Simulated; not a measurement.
# NaBi (P4/mmm): phonon-mediated transition temperature

Wanted: λ, ω_log and Tc of NaBi (P4/mmm). The cell shown first is a relaxed one, from steps not shown here.

Method: DFT PBEsol, spin-orbit coupling, plane waves, PAW; PAW set soft_1.

Experimental background.

For NaBi (NaBi impurity intergrown in melt-grown Na3Bi crystals), “Bulk crystal growth and electronic characterization of the 3D Dirac Semimetal Na3Bi” (2015, arxiv:1502.03547) gives, by low temperature resistivity: superconducting transition temperature (approximate resistive transition attributed to NaBi intergrowth) 2 K.

**1. The cell after earlier relaxation steps**

Symmetry: P4/mmm, No. 123, tetragonal system. The conventional cell has a = 3.382 Å, b = 3.382 Å, c = 4.841 Å, α = 90.00°, β = 90.00°, γ = 90.00°. Nearest to Na lie 4 Na at 3.38 Å and 8 Bi at 3.40 Å. Bi has 4 Bi at 3.38 Å and 8 Na at 3.40 Å nearest. Farther neighbours are not listed.

Structure file:

```cif
data_structure
_symmetry_space_group_name_H-M 'P4/mmm'
_symmetry_Int_Tables_number 123
_cell_length_a 3.3817
_cell_length_b 3.3817
_cell_length_c 4.8411
_cell_angle_alpha 90.000
_cell_angle_beta 90.000
_cell_angle_gamma 90.000
_cell_volume 55.36
loop_
_atom_site_label
_atom_site_type_symbol
_atom_site_symmetry_multiplicity
_atom_site_Wyckoff_symbol
_atom_site_fract_x
_atom_site_fract_y
_atom_site_fract_z
_atom_site_occupancy
Na1 Na 1 d 0.50000 0.50000 0.50000 1
Bi1 Bi 1 a 0.00000 0.00000 0.00000 1
```

**2. Coupling and resistivity: spin–orbit coupling**

The run that gives the couplings also evaluates McMillan's and Allen and Dynes's formulas and, where asked, the Eliashberg equations, over a range of μ*.

File input.yaml:

```yaml
crystal:
  lattice:
    - [3.3817326443, 0.0, 0.0]
    - [0.0, 3.3817326443, 0.0]
    - [0.0, 0.0, 4.8411484311]
  atoms:
    - { symbol: Na, position: [0.5, 0.5, 0.5] }
    - { symbol: Bi, position: [0.0, 0.0, 0.0] }
kpoints:
  mp_grid: { grid: [12, 12, 9] }
hamiltonian:
  xc: pbesol
  pseudopotentials: { kind: paw_fr, paw: { folder: soft_1 }, xc_functional: pbe }
scf:
  occupations: { method: methfessel_paxton, width: 0.2 }
output:
  eigenvalues: true
magnetization:
  noncollinear: true
  spin_orbit: true
phonons:
  method: dfpt
  qmesh: [4, 4, 3]
  temperatures: { t_max: 1000, t_step: 50 }
  qpath:
    path:
      - [[0.0, 0.0, 0.0], [0.0, 0.5, 0.0], [0.5, 0.5, 0.0], [0.0, 0.0, 0.0], [0.0, 0.0, 0.5], [0.0, 0.5, 0.5], [0.5, 0.5, 0.5], [0.0, 0.0, 0.5]]
      - [[0.0, 0.5, 0.0], [0.0, 0.5, 0.5]]
    npoints: 6
  electrical_resistivity:
    mesh: [16, 16, 12]
    temperatures: [20.0, 50.0, 80.0, 100.0, 150.0, 200.0, 273.0, 300.0, 400.0, 500.0, 600.0, 800.0]
  superconductivity: { mesh: [16, 16, 12], eliashberg_equations: false }
```

The run is started by

```console
dft run input.yaml --threads 16 --pin off --max-ram 92160MiB --backend cuda --events-out ev --progress --plain --runs-dir out --max-vram 78GiB
```

Numbers of over 12 decimals in the logs are rounded to 6 here.

Log:

```text
Engine: dft, aarch64-unknown-linux-gnu
Pseudopotentials: kind: paw_fr
Pseudopotential: Na, paw, valence charge 9, recommended cutoff 420 eV (normal), soft_1/Na.paw
Pseudopotential: Bi, paw, valence charge 15, recommended cutoff 420 eV (normal), soft_1/Bi.paw
Functional definition: PBEsol
  exchange = pbesol_x
  correlation = pbesol_c
non-collinear run that drives no moment, with spin-orbit: no starting moment large enough to seed its density (crystal.atoms[].spin), no starting occupations that ask for one, no magnetisation constraint and no magnetic field, so the semilocal B_xc is pinned to zero
[...]
Crystal: 2 atoms, lattice volume = 55.364 Å³
Basis set: ecut = 420 eV, 1065 PW (Γ), exchange–correlation on 48×48×72 points (8 copies of the dense FFT grid, shifted against one another)
Bands: 32, of which v1, the nominal top of the filled ones, is band 24 counted from 1 (23 counted from 0)
Symmetry: 16 space group operations + 16 with time reversal
k-points: 140 of 1296
Projection manifold: j_resolved (fully-relativistic pseudo-atomic orbitals)
Non-local potential: Na, projectors of the file, resolved by j, l = 0: 3, l = 1: 4, l = 2: 2
Non-local potential: Bi, projectors of the file, resolved by j, l = 0: 2, l = 1: 4, l = 2: 4, l = 3: 2
PAW form: soft (Blöchl's): semilocal exchange-correlation on the pseudo side does not see the compensation charge
PAW frozen core: Na, regenerated for the run's functional, and the local potential with it (the file was generated under x = pbe(κ = 0.804, μ = 0.219515), c = pbe(β = 0.066725))
PAW frozen core: Bi, regenerated for the run's functional, and the local potential with it (the file was generated under x = pbe(κ = 0.804, μ = 0.219515), c = pbe(β = 0.066725))
PAW one-centre angular grid: Na, 110 points (default); XC on 96 Gauss nodes
PAW one-centre angular grid: Bi, 590 points (default); XC on 64 Gauss nodes
Initial density: superposition of atomic densities (chi_scale 0.1, normalization cell, long waves kept (reshape's long-wave potential 0.00 eV rms))
Initial wavefunctions: pseudopotential atomic-orbital guess
[...]
Functional: x = pbesol(κ = 0.804, μ = 0.123457), c = pbesol(β = 0.046)
SCF iter   1: F=—  HF=-13762.547346 eV  |F-HF|=—  |Δ(HF+E_count)|=         —  Δρ=4.26e-2  dr2=1.30e0  dr2_m=0.00e0 (ungated)  ethr=3.10e-3  |M|=0.00e0 ∫|m|=0.00e0 μB  |m|>n=0.0e0 m-floor=0.0e0 τ_xc=0.0e0  β_m=0.30  ⟨swp⟩=8.9  Hψ=12905  notcnv=0
preconditioner: auto → Kerker (q_TF=auto, 2.373 Å⁻¹)  [metal: Δε(μ)=0.055 eV  Ē_g=8.964 eV  σ=0.200 eV  W_gap=0.23  n_scr=14 (ndim 8)  ℏωp=12.2 eV  f_vac=0.000  D(μ)=0.71/eV (n_scr^D=2)]
spin=Noncollinear: Kerker preconditioning applied to the charge; magnetization (m_x, m_y, m_z) channels mix plain (no charge-response kernel on spin).
SCF iter   2: F=—  HF=-13762.289204 eV  |F-HF|=—  |Δ(HF+E_count)|=   2.58e-1  S|Δr|=    0.00e0  Δρ=2.83e-2  dr2=7.65e-1  dr2_m=0.00e0 (ungated)  ethr=3.10e-3  |M|=0.00e0 ∫|m|=0.00e0 μB  |m|>n=0.0e0 m-floor=0.0e0 τ_xc=0.0e0  β_m=0.63  ⟨swp⟩=1.9  Hψ=3049  notcnv=0  defer=310
[...]
SCF iter  12: F=-13761.984011 eV  HF=-13761.984011 eV  |F-HF|=0.00e0  |Δ(HF+E_count)|=  7.28e-12  S|Δr|=    0.00e0  Δρ=4.37e-8  dr2=6.83e-13  dr2_m=0.00e0 (ungated)  ethr=1.00e-12  |M|=0.00e0 ∫|m|=0.00e0 μB  |m|>n=0.0e0 m-floor=0.0e0 τ_xc=0.0e0  ⟨swp⟩=11.7  Hψ=11369  notcnv=0
SCF 1 converged in 12 iterations: F = -13761.984011 eV  dr2 = 6.83e-13
  greatest PAW one-centre occupation: 0.999 electrons in one spin orbital (limit 2), on the Na atom at site 0 (counted from 0), in its partial waves of l = 0
[...]
Projection manifold: j_resolved (fully-relativistic pseudo-atomic orbitals)
[...]
iter 1 solved again at ethr=9.51e-7 eV; its pass at ethr=3.10e-3 eV (dr2=2.28e-4 eV) is discarded
SCF iter   1: F=—  HF=-13761.983860 eV  |F-HF|=—  |Δ(HF+E_count)|=         —  Δρ=9.91e-7  dr2=2.82e-10  dr2_m=0.00e0 (ungated)  ethr=9.51e-7  |M|=0.00e0 ∫|m|=0.00e0 μB  |m|>n=0.0e0 m-floor=0.0e0 τ_xc=0.0e0  β_m=0.30  ⟨swp⟩=2.8  Hψ=17204  notcnv=0
[...]
SCF 2 converged in 4 iterations: F = -13761.984011 eV  dr2 = 2.52e-12
[...]
SCF 3 converged in 12 iterations: F = -13761.984011 eV  dr2 = 6.82e-13
[...]
SCF converged after 12 iterations
[...]
Hall coefficient in a weak field at 50 K (a third of the trace): -2.242e-10 m³/C (as a tensor it moves by 14.2 % between the two finest meshes); by each state's relaxation time: -2.168e-10 m³/C; by a constant relaxation time: -2.585e-10 m³/C
  mean free path at 80 K (of a tensor a third of its trace): 34.2 nm by what each carries, 30.8 by the Fermi surface alone
  Hall coefficient in a weak field at 80 K (a third of the trace): -2.172e-10 m³/C (as a tensor it moves by 14.5 % between the two finest meshes); by each state's relaxation time: -2.110e-10 m³/C; by a constant relaxation time: -2.579e-10 m³/C
  mean free path at 100 K (of a tensor a third of its trace): 26.4 nm by what each carries, 23.9 by the Fermi surface alone
  Hall coefficient in a weak field at 100 K (a third of the trace): -2.161e-10 m³/C (as a tensor it moves by 14.6 % between the two finest meshes); by each state's relaxation time: -2.098e-10 m³/C; by a constant relaxation time: -2.575e-10 m³/C
  mean free path at 150 K (of a tensor a third of its trace): 17.0 nm by what each carries, 15.4 by the Fermi surface alone
  Hall coefficient in a weak field at 150 K (a third of the trace): -2.146e-10 m³/C (as a tensor it moves by 14.5 % between the two finest meshes); by each state's relaxation time: -2.081e-10 m³/C; by a constant relaxation time: -2.567e-10 m³/C
  mean free path at 200 K (of a tensor a third of its trace): 12.7 nm by what each carries, 11.4 by the Fermi surface alone
  Hall coefficient in a weak field at 200 K (a third of the trace): -2.135e-10 m³/C (as a tensor it moves by 14.3 % between the two finest meshes); by each state's relaxation time: -2.070e-10 m³/C; by a constant relaxation time: -2.563e-10 m³/C
  mean free path at 273 K (of a tensor a third of its trace): 9.23 nm by what each carries, 8.33 by the Fermi surface alone
  Hall coefficient in a weak field at 273 K (a third of the trace): -2.118e-10 m³/C (as a tensor it moves by 13.9 % between the two finest meshes); by each state's relaxation time: -2.054e-10 m³/C; by a constant relaxation time: -2.558e-10 m³/C
  mean free path at 300 K (of a tensor a third of its trace): 8.39 nm by what each carries, 7.57 by the Fermi surface alone
  Hall coefficient in a weak field at 300 K (a third of the trace): -2.112e-10 m³/C (as a tensor it moves by 14.0 % between the two finest meshes); by each state's relaxation time: -2.049e-10 m³/C; by a constant relaxation time: -2.557e-10 m³/C
  mean free path at 400 K (of a tensor a third of its trace): 6.28 nm by what each carries, 5.66 by the Fermi surface alone
  Hall coefficient in a weak field at 400 K (a third of the trace): -2.083e-10 m³/C (as a tensor it moves by 13.7 % between the two finest meshes); by each state's relaxation time: -2.024e-10 m³/C; by a constant relaxation time: -2.550e-10 m³/C
  mean free path at 500 K (of a tensor a third of its trace): 5.02 nm by what each carries, 4.51 by the Fermi surface alone
  Hall coefficient in a weak field at 500 K (a third of the trace): -2.050e-10 m³/C (as a tensor it moves by 13.7 % between the two finest meshes); by each state's relaxation time: -1.994e-10 m³/C; by a constant relaxation time: -2.538e-10 m³/C
  mean free path at 600 K (of a tensor a third of its trace): 4.18 nm by what each carries, 3.76 by the Fermi surface alone
  Hall coefficient in a weak field at 600 K (a third of the trace): -2.010e-10 m³/C (as a tensor it moves by 14.2 % between the two finest meshes); by each state's relaxation time: -1.960e-10 m³/C; by a constant relaxation time: -2.519e-10 m³/C
  mean free path at 800 K (of a tensor a third of its trace): 3.12 nm by what each carries, 2.81 by the Fermi surface alone
  Hall coefficient in a weak field at 800 K (a third of the trace): -1.917e-10 m³/C (as a tensor it moves by 15.9 % between the two finest meshes); by each state's relaxation time: -1.879e-10 m³/C; by a constant relaxation time: -2.458e-10 m³/C
  the resistivity times a path that all electrons share, by the Fermi surface of the deck's mesh alone (a third of the trace): 2.485e-15 Ω·m²
  not converged in the mesh (λ; λ_tr; the resistivity at 20 K by 7.27 %; the resistivity at 50 K by 11.71 %; the resistivity at 80 K by 13.36 %; the resistivity at 100 K by 14.51 %; the resistivity at 150 K by 17.06 %; the resistivity at 200 K by 18.83 %; the resistivity at 273 K by 20.13 %; the resistivity at 300 K by 20.49 %; the resistivity at 400 K by 21.46 %; the resistivity at 500 K by 21.88 %; the resistivity  [...]
  vibrations of 48 cells: unjudged by the run; compare a larger repeat
  the changes of the potential over all sites missed a rigid shift's by 0.00 % (the site terms' by 0.00 %)
  at the force constants' own smearing the fine mesh and the k-points of their solves give squared frequencies that differ by 30.9 % of the larger at the most, at (-0.5, -0.5, 0)
--- Superconductivity: potentials and phonons of a 4×4×3 supercell ---
  pairing by harmonic phonons, in the closed forms alone; spin fluctuations are left out
           mesh         λ    ħω_log (meV)  μ* declared at (meV)
       16×16×12    0.4912           6.504                7.438
          8×8×6    0.4559           6.648                7.537
          4×4×3    1.3938           6.642                7.730
  λ by the species' shares of the modes' patterns: Na 0.0415, Bi 0.4498
  transition temperature on the deck's mesh (K), isotropic and anisotropic, restricted to the Fermi surface (FSR) and over the full bandwidth (FBW), and the last with the density of states resolved in a narrower window:
        μ*   McMillan   Allen–Dynes      iso. FSR      iso. FBW    aniso. FSR    aniso. FBW  narrow window
      0.08      1.142         1.168             -             -             -             -              -
      0.10      0.855         0.873             -             -             -             -              -
      0.12      0.611         0.623             -             -             -             -              -
      0.13      0.507         0.516             -             -             -             -              -
      0.14      0.413         0.420             -             -             -             -              -
      0.16      0.260         0.264             -             -             -             -              -
      0.20      0.075         0.076             -             -             -             -              -
  not judged without the Eliashberg equations: between neighbouring meshes, the two finest first, λ moves by 7.19 % and 205.70 %
  vibrations of 48 cells: unjudged by the run; compare a larger repeat
  the changes of the potential over all sites missed a rigid shift's by 0.00 % (the site terms' by 0.00 %)
  at the force constants' own smearing the fine mesh and the k-points of their solves give squared frequencies that differ by 30.9 % of the larger at the most, at (-0.5, -0.5, 0)
```

Elapsed: 74 s, on 1 × NVIDIA GB200 with 16 threads of Arm Neoverse V2, shared host; peak memory 8.2 GiB.

In the SCF lines HF is the Harris–Foulkes energy and dr2 the Hartree energy of the density residual, in eV; the loop may stop once dr2 is under the threshold and the program's other checks hold. Hψ counts applications of the Hamiltonian.

Numbers from this step:

| Item | Value |
| --- | --- |
| volume per atom | 27.68 Å³/atom |
| metallic on mesh | yes |
| gap on the k-mesh | 0 eV |
| zero-point energy | 0.03427 eV/cell |
| share of imaginary modes in the plain interpolation between solved wavevectors | 0 |
| highest frequency, solved or plainly interpolated | 170.1 cm⁻¹ |
| Debye temperature (second moment) | 192 K |
| resistivity at 300 K | 32.12 μΩ cm, mean of the axes |
| coupling constant λ | 0.4912 |
| density of states at the Fermi level | 0.3114 states/eV a spin and cell |
| log mean phonon energy ħω_log | 6.504 meV |
| transport coupling constant λ_tr | 0.7311, 0.7311, 0.3425 (xx, yy, zz) |
| Drude plasma energy | 6.576, 6.576, 2.579 eV (xx, yy, zz) |
| resistivity times mean free path | 13.2, 13.2, 48.17 × 10⁻¹⁶ Ω m² (xx, yy, zz) |
| second-moment phonon energy ħω₂ | 7.438 meV |
| coupling λ by branch | 0.22, 0.138, 0.105, 0.00633, 0.0117, 0.00986 (branches by rank of frequency) |

Transition temperatures:

```csv
μ*,McMillan Tc (K),Allen–Dynes Tc (K)
0.08,1.14,1.17
0.1,0.855,0.873
0.12,0.611,0.623
0.13,0.507,0.516
0.14,0.413,0.42
0.16,0.26,0.264
0.2,0.0749,0.0759
```

The Eliashberg function α²F by phonon energy; read off at these points:

```csv
phonon energy (meV),α²F,α²F tr
0.5,5.4e-5,0
1.0,6.7e-4,2.6e-4
1.5,0.00164,6.2e-4
2.0,0.00331,0.00146
2.5,0.00675,0.00331
3.0,0.0121,0.00724
3.5,0.0212,0.0147
4.0,0.0377,0.0294
4.5,0.0593,0.0489
5.0,0.115,0.104
5.5,0.199,0.249
6.0,0.542,0.777
6.5,0.819,1.24
7.0,0.529,0.666
7.5,0.411,0.437
8.0,0.247,0.257
8.5,0.0574,0.0526
9.0,0,0
9.5,0,0
10.0,0,0
10.5,2.0e-4,1.0e-4
11.0,0.00229,0.00182
11.5,0.00379,0.00336
12.0,0.00657,0.00600
12.5,0.0125,0.00892
13.0,0.0123,0.00902
13.5,0.0154,0.0116
14.0,0.0136,0.01000
14.5,0.0138,0.0103
15.0,0.0165,0.0121
15.5,0.0152,0.0108
16.0,0.0151,0.0108
16.5,0.0171,0.0123
17.0,0.0321,0.0253
17.5,0.0371,0.0313
18.0,0.0578,0.0553
18.5,0.0831,0.0788
19.0,0.0284,0.0204
19.5,0.0219,0.0169
20.0,0.0347,0.0297
20.5,0.0223,0.0193
```

The Eliashberg function α²F has structure finer than the step of the table below, so its rows give means over 0.5 meV, whole bins alone (the curve runs from 0.082 to 21.0 meV). Peaks (meV: height): α²F 6.50: 0.821; Na 6.50: 0.0244, 18.53: 0.0801, 20.01: 0.0346; Bi 6.50: 0.796.

The Eliashberg function α²F by phonon energy; means over each step:

```csv
phonon energy (meV),α²F,Na,Bi
0.5,7.2e-5,0,7.1e-5
1.0,6.7e-4,5.2e-5,6.2e-4
1.5,0.00166,1.6e-4,0.00151
2.0,0.00340,3.1e-4,0.00312
2.5,0.00684,5.7e-4,0.00628
3.0,0.0123,9.8e-4,0.0114
3.5,0.0217,0.00152,0.0202
4.0,0.0378,0.00222,0.0355
4.5,0.0611,0.00301,0.0580
5.0,0.122,0.00450,0.118
5.5,0.217,0.00804,0.209
6.0,0.523,0.0201,0.503
6.5,0.713,0.0212,0.692
7.0,0.521,0.0115,0.510
7.5,0.378,0.00621,0.371
8.0,0.231,0.00302,0.228
8.5,0.0820,0.00155,0.0805
9.0,0.00116,2.4e-5,0.00113
9.5,0,0,0
10.0,0,0,0
10.5,3.4e-4,3.4e-4,0
11.0,0.00214,0.00210,4.3e-5
11.5,0.00386,0.00375,1.1e-4
12.0,0.00675,0.00651,2.6e-4
12.5,0.0120,0.0114,6.4e-4
13.0,0.0126,0.0120,5.7e-4
13.5,0.0148,0.0143,5.3e-4
14.0,0.0136,0.0131,4.5e-4
14.5,0.0139,0.0135,4.0e-4
15.0,0.0161,0.0157,4.0e-4
15.5,0.0153,0.0150,3.5e-4
16.0,0.0152,0.0148,3.0e-4
16.5,0.0187,0.0183,3.3e-4
17.0,0.0312,0.0305,6.3e-4
17.5,0.0395,0.0383,0.00123
18.0,0.0578,0.0553,0.00252
18.5,0.0731,0.0693,0.00386
19.0,0.0332,0.0319,0.00127
19.5,0.0234,0.0229,4.3e-4
20.0,0.0306,0.0302,3.9e-4
20.5,0.0243,0.0239,3.3e-4
```

**3. What came out**

```json
{"meshes": "q 4×4×3, k 12×12×9, scattering 16×16×12", "coupling constant λ": "0.491", "log mean phonon energy ħω_log": "6.50 meV", "Allen–Dynes Tc at μ* = 0.1": "0.873 K", "Allen–Dynes Tc at μ* = 0.13": "0.516 K"}
```

In words: In the last run (PBEsol, spin–orbit coupling, q 4×4×3, k 12×12×9, scattering 16×16×12), with λ = 0.49 and ħω_log = 6.50 meV, Tc at μ* = 0.13 is 0.51 K by McMillan's formula and 0.52 K by Allen and Dynes's. Raising μ* from 0.10 to 0.16 lowers the Allen–Dynes value from 0.87 to 0.26 K. By the run's own test λ is not converged in the fine mesh: it moves by 7 % between the two finest. The run's transport test calls it not converged in the mesh; ρ(300 K) moves by 20 % in the component that moves most. μ* is a typed number, phonons are harmonic, and spin fluctuations are left out; at μ* = 0.13 McMillan's formula turns 1 % in λ into about 5.2 % in Tc.

Computed beside measured:

```
                                                   quantity  measured  Allen–Dynes, PBEsol SOC, q 4×4×3, fine 16×16×12
superconducting transition temperature (μ* = 0.13) (kelvin)         2                                   0.52 (-74.2 %)
```

Measured values from arxiv:1502.03547 (2015).

How well it matches: The superconducting transition temperature is off by -74.2 %: a clear miss. Limits of convergence are named above.

[Logs are printed without paths, hosts, clocks, repeated set-up lines and the standing remarks that a program may print on its own settings, such as how far it seeks lower states.]

[Hosts, paths, dates, database ids (printed as entryN), source tags and the programs' standing remarks are cut or masked in the printed files.]
